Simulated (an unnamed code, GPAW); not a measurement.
**Polarisability and absorbance of two-dimensional CaI2 (model structure)**

Wanted: the polarisability per area and the absorbance of a CaI2 (model structure) sheet. The cell was made here by substitution or stacking, whether or not such a phase is known. The cell is first relaxed with the unnamed code.

Program: GPAW 26.7.0. Level of theory: DFT, PBE, plane-wave PAW (GPAW data sets), scalar-relativistic, RPA, optical limit. Results are calculated unless marked as measured.

This is a report of a sequence of runs, with most program output left out.

## (1) Starting point

The cell holds 3 atoms: 2 I and 1 Ca. Its edges and angles: a = 4.451 Å, b = 4.451 Å, c = 31.197 Å, α = 90.0°, β = 90.0°, γ = 120.0°. All Mg replaced by Ca in a single layer of MgI2. Vacuum lies along c. The height across the vacuum is the one that the program set for its solve, not the one typed.

## (2) Relaxation

Spectra hang on bond lengths, so the cell is first brought to its minimum.

This step: DFT, PBE, plane-wave PAW, default files, scalar-relativistic, relaxation (unnamed code).

The input, input.yaml:

```yaml
crystal:
  lattice:
    - [4.4512410513, 2.9e-09, 0.0]
    - [-2.2256205282, 3.8548878274, 0.0]
    - [0.0, 0.0, 19.44]
  atoms:
    - { symbol: I, position: [0.0, 0.0, 0.59512901] }
    - { symbol: I, position: [0.6666666667, 0.3333333333, 0.40487099] }
    - { symbol: Ca, position: [0.3333333333, 0.6666666667, 0.5] }
  periodic: [true, true, false]
kpoints:
  mp_grid: { grid: [6, 6, 1] }
scf:
  occupations: { method: fermi_dirac, width: 0.05 }
hamiltonian:
  xc: pbe
output:
  forces: true
  stress: true
relax:
  f_tol: 0.02
  max_steps: 50
  cell: {}
```

Launch:

```sh
> dft run input.yaml --threads 1 --pin off --max-ram 4096MiB --backend cpu --events-out ev --progress --plain --runs-dir out
```

Run time: 19 s. Hardware: 1 thread of AMD EPYC 9R14 (Zen 4), shared host; peak memory 0.68 GiB.

With the open boundary the program solves in a cell lengthened to 31.2 Å along the normal; volumes below are of that cell.

The steps of the relaxation:

```csv
step,energy less that of the first step (eV),largest force component (eV/Å),volume (Å³)
1,0.0000,0.1531,535.31
2,-0.0125,0.0401,543.71
3,-0.0147,0.0279,548.08
4,-0.0166,0.0008,557.05
5*,-0.0169,0.0008,557.05
```

Relaxation steps marked * repeat the geometry before them on a plane-wave basis chosen anew for their cell, so energy and pressure can jump there.

Forces are held to the 12 operations that the run works with; a distortion that breaks them can't arise in this run.

```csv
cell as run,before,after,change
a (Å),4.451,4.541,+2.0 %
b (Å),4.451,4.541,+2.0 %
```

The atoms that moved most (Å, along periodic axes as changes of fractional coordinates times the final cell, across vacuum about the mean position):

| atom | dx | dy | dz | length |
| --- | --- | --- | --- | --- |
| I2 | 0.000 | 0.000 | 0.085 | 0.085 |
| I1 | 0.000 | 0.000 | -0.085 | 0.085 |

Final coordinates:

```cif
data_structure
_symmetry_space_group_name_H-M 'P 1'
_symmetry_Int_Tables_number 1
_cell_length_a 4.5407
_cell_length_b 4.5407
_cell_length_c 31.1972
_cell_angle_alpha 90.000
_cell_angle_beta 90.000
_cell_angle_gamma 120.000
_cell_volume 557.05
loop_
_atom_site_label
_atom_site_type_symbol
_atom_site_fract_x
_atom_site_fract_y
_atom_site_fract_z
_atom_site_occupancy
I1 I 0.00000 0.00000 0.36811 1
I2 I 0.66667 0.33333 0.25502 1
Ca3 Ca 0.33333 0.66667 0.31157 1
```

The relaxation ends with a largest force component of 7.8e-4 eV/Å.

## (3) Ground state

The self-consistent density comes first; it also tells whether there is a gap, which decides the occupations and the need for a Drude term.

This step: DFT, PBE, plane-wave PAW (GPAW data sets), scalar-relativistic, ground state (GPAW 26.7.0).

The cell differs from the one that the last finished run ended in (c 31.197 → 19.440 Å).

The input, gs.py:

```python
from ase import Atoms
from ase.dft.bandgap import bandgap
from gpaw import GPAW, PW, FermiDirac

atoms = Atoms(['I', 'I', 'Ca'],
              cell=[[4.540726583421, 0.000000003001, 0.000000000000],
                    [-2.270363294310, 3.932384571381, 0.000000000000],
                    [0.000000000000, 0.000000000000, 19.440000000000]],
              scaled_positions=[[0.000000000000, 0.000000000000, 0.590743119700],
                                [0.666666666667, 0.333333333333, 0.409256880300],
                                [0.333333333333, 0.666666666667, 0.500000000000]],
              pbc=[True, True, False])
atoms.calc = GPAW(mode=PW(450), xc='PBE', kpts={'size': (6, 6, 1), 'gamma': True},
                  occupations=FermiDirac(0.05), maxiter=150, txt='gs.txt')
print('energy (eV)', atoms.get_potential_energy())
print('Fermi level (eV)', atoms.calc.get_fermi_level())
print('valence electrons', atoms.calc.get_number_of_electrons())
print('gap (eV)', bandgap(atoms.calc, output=None)[0])
print('direct gap (eV)', bandgap(atoms.calc, direct=True, output=None)[0])
atoms.calc.write('gs.gpw')
```

Launch:

```sh
> OMP_NUM_THREADS=1 python gs.py
```

This step gave:

| Quantity | Value |
| --- | --- |
| energy | -9.964 eV |
| Fermi energy | -1.355 eV |
| gap on the k-mesh | 3.930 eV |
| direct gap on the mesh | 4.412 eV |
| electrons | 24 |

There is a gap, 3.93 eV on this mesh (points off the mesh can give less), so no carriers' term is needed.

## (4) Bands for the response

The response needs many more empty bands than the density does.

This step: DFT, PBE, plane-wave PAW (GPAW data sets), scalar-relativistic, bands at fixed density (GPAW 26.7.0).

The input, nscf.py:

```python
from ase.dft.bandgap import bandgap
from gpaw import GPAW, FermiDirac

calc = GPAW('gs.gpw').fixed_density(kpts={'size': (18, 18, 1), 'gamma': True}, nbands=67, convergence={'bands': 61},
                                    occupations=FermiDirac(0.001), txt='nscf.txt')
print('gap (eV)', bandgap(calc, output=None)[0])
print('direct gap (eV)', bandgap(calc, direct=True, output=None)[0])
print('top band over the Fermi level (eV)', min(calc.get_eigenvalues(kpt=k)[60] for k in range(len(calc.get_ibz_k_points()))) - calc.get_fermi_level())
calc.write('full.gpw', mode='all')
```

Launch:

```sh
> OMP_NUM_THREADS=1 python nscf.py
```

## (5) Dielectric function, RPA

Local fields let the induced charge screen the field inside the cell, which as a rule lowers ε, most along directions where the density is uneven.

This step: DFT, PBE, plane-wave PAW (GPAW data sets), scalar-relativistic, RPA, optical limit (GPAW 26.7.0).

The input, df.py:

```python
from gpaw.response.df import DielectricFunction

df = DielectricFunction('full.gpw', frequencies={'type': 'nonlinear', 'domega0': 0.03, 'omega2': 8},
                        ecut=50,
                        eta=0.2,
                        nbands=61,
                        truncation='2D',
                        txt='df.txt')
for direction in ['x', 'z']:
    df.get_polarizability(xc='RPA', direction=direction, filename=f'df_{direction}.csv')
```

Launch:

```sh
> OMP_NUM_THREADS=1 python df.py
```

This step gave:

* static polarisability along x: 1.338 Å
* strongest absorbance peak: 6.990 eV
* peak absorbance: 10.29 %

Some rows of df_x.csv (energy; Re and Im without local fields; Re and Im with them):

```text
0.000000, 1.746024, 0.000000, 1.338169, 0.000000
0.460735, 1.755058, 0.007936, 1.344456, 0.005520
0.943989, 1.784771, 0.016982, 1.365110, 0.011791
1.451455, 1.841366, 0.028328, 1.404349, 0.019603
1.984998, 1.936243, 0.044253, 1.469840, 0.030449
2.546682, 2.092056, 0.070025, 1.576619, 0.047742
3.138794, 2.361293, 0.121504, 1.758929, 0.081531
3.763875, 2.906361, 0.275845, 2.119941, 0.178934
4.424758, 4.213529, 1.804634, 3.003260, 1.064291
5.124608, 2.156849, 2.426533, 1.690629, 1.759250
5.866977, 1.948081, 3.329827, 1.604417, 2.139355
6.655862, 0.362379, 3.622698, 0.749750, 2.635645
7.495775, -0.613426, 2.410955, -0.362694, 2.012952
8.391833, -0.640310, 1.809500, -0.434386, 1.317361
9.349861, -0.635827, 1.766041, -0.138679, 1.143659
10.376517, -1.163515, 1.252038, -0.473640, 1.226080
11.479449, -0.967834, 0.729550, -0.615111, 0.833349
12.667487, -0.644362, 0.549753, -0.393298, 0.488727
13.950874, -0.606011, 0.394274, -0.361812, 0.464577
```

The absorbance of the free sheet, E ∥ x has structure finer than the step of the table below, so its rows give means over 0.5 eV, whole bins alone (the curve runs from 0 to 15.0 eV). Peaks (eV: height): 6.99: 10.3, 10.24: 7.74.

Values under the direct gap are tails of Lorentzian lines. The absorbance of the free sheet, E ∥ x by photon energy; means over each step:

```
photon energy (eV)  absorbance of the free sheet, E ∥ x (%)
               0.5                                  0.00209
               1.0                                  0.00823
               1.5                                   0.0199
               2.0                                   0.0398
               2.5                                   0.0742
               3.0                                    0.139
               3.5                                    0.283
               4.0                                    0.782
               4.5                                     3.79
               5.0                                     5.51
               5.5                                     6.08
               6.0                                     7.95
               6.5                                     9.35
               7.0                                     10.2
               7.5                                     8.72
               8.0                                     7.35
               8.5                                     6.24
               9.0                                     5.98
               9.5                                     6.55
              10.0                                     7.31
              10.5                                     7.00
              11.0                                     6.71
              11.5                                     5.62
              12.0                                     4.47
              12.5                                     3.88
              13.0                                     4.07
              13.5                                     4.24
              14.0                                     3.90
              14.5                                     3.77
```

Values under the direct gap are tails of Lorentzian lines. Table of Im polarisability per area by photon energy; read off at these points:

| photon energy (eV) | E ∥ x (Å) | E ∥ z (Å) |
| --- | --- | --- |
| 0.00 | 0 | 0 |
| 0.50 | 0.00600 | 4.3e-4 |
| 1.00 | 0.0126 | 8.7e-4 |
| 1.50 | 0.0205 | 0.00135 |
| 2.00 | 0.0308 | 0.00187 |
| 2.50 | 0.0459 | 0.00249 |
| 3.00 | 0.0712 | 0.00325 |
| 3.50 | 0.123 | 0.00428 |
| 4.00 | 0.280 | 0.00597 |
| 4.50 | 1.40 | 0.0107 |
| 4.75 | 2.01 | 0.0151 |
| 5.00 | 1.82 | 0.0205 |
| 5.50 | 1.87 | 0.0485 |
| 6.00 | 2.31 | 0.0636 |
| 6.50 | 2.50 | 0.0709 |
| 6.71 | 2.64 | 0.0706 |
| 7.00 | 2.58 | 0.0885 |
| 7.50 | 2.01 | 0.129 |
| 8.00 | 1.57 | 0.150 |
| 8.50 | 1.22 | 0.202 |
| 9.00 | 1.11 | 0.237 |
| 9.50 | 1.16 | 0.186 |
| 10.00 | 1.24 | 0.194 |
| 10.50 | 1.10 | 0.205 |
| 11.00 | 1.06 | 0.257 |
| 11.50 | 0.824 | 0.397 |
| 12.00 | 0.608 | 0.477 |
| 12.50 | 0.501 | 0.460 |
| 13.00 | 0.512 | 0.526 |
| 13.50 | 0.517 | 0.556 |
| 14.00 | 0.455 | 0.519 |
| 14.50 | 0.419 | 0.551 |

The Re polarisability per area by photon energy:

| photon energy (eV) | E ∥ x (Å) | E ∥ z (Å) |
| --- | --- | --- |
| 0.0 | 1.34 | 0.378 |
| 0.5 | 1.35 | 0.379 |
| 1.0 | 1.37 | 0.381 |
| 1.5 | 1.41 | 0.383 |
| 2.0 | 1.47 | 0.387 |
| 2.5 | 1.57 | 0.393 |
| 3.0 | 1.71 | 0.400 |
| 3.5 | 1.93 | 0.409 |
| 4.0 | 2.36 | 0.422 |
| 4.5 | 2.99 | 0.439 |
| 5.0 | 1.77 | 0.459 |
| 5.5 | 1.75 | 0.475 |
| 6.0 | 1.48 | 0.481 |
| 6.5 | 1.02 | 0.481 |
| 7.0 | 0.181 | 0.515 |
| 7.5 | -0.365 | 0.527 |
| 8.0 | -0.425 | 0.517 |
| 8.5 | -0.418 | 0.547 |
| 9.0 | -0.190 | 0.463 |
| 9.5 | -0.145 | 0.469 |
| 10.0 | -0.200 | 0.514 |
| 10.5 | -0.510 | 0.556 |
| 11.0 | -0.552 | 0.613 |
| 11.5 | -0.617 | 0.632 |
| 12.0 | -0.557 | 0.522 |
| 12.5 | -0.442 | 0.496 |
| 13.0 | -0.337 | 0.482 |
| 13.5 | -0.353 | 0.399 |
| 14.0 | -0.359 | 0.372 |
| 14.5 | -0.273 | 0.373 |

## (6) Summary of results

| Property | Result |
| --- | --- |
| static polarisability along x | 1.34 Å |
| strongest absorbance peak | 6.99 eV |
| peak absorbance | 10.3 % |

In words: At this level (PBE, RPA) the CaI2 sheet has a static in-plane polarisability of 1.34 Å and absorbs 0.1 % of green light at normal incidence. In the base run the highest peak of the absorbance is 10.3 % of normally incident light, at 6.99 eV (E ∥ x, up to 15 eV). On the mesh the gap is 3.93 eV and the least direct gap 4.41 eV, so on this mesh the band edges lie at different points. Excitons and phonon-assisted transitions are missing; PBE gaps are as a rule too small, which pulls the onset down and the polarisability up. Spin-orbit coupling is left out although heavy atoms are present. The sum runs over mesh points, so small or evenly spaced maxima can still be ripples of the mesh. The curves end at 15 eV, about where the summed bands run out. GPAW gives the polarisability directly, with the Coulomb interaction cut off across the sheet.

[Machine, clock and banner lines and Python warnings are left out of the logs.]

[Logs are printed without paths, hosts, clocks, repeated set-up lines and the standing remarks that a program may print on its own settings, such as how far it seeks lower states.]

[Hosts, paths, dates, database ids (printed as entryN), source tags and the programs' standing remarks are cut or masked in the printed files.]
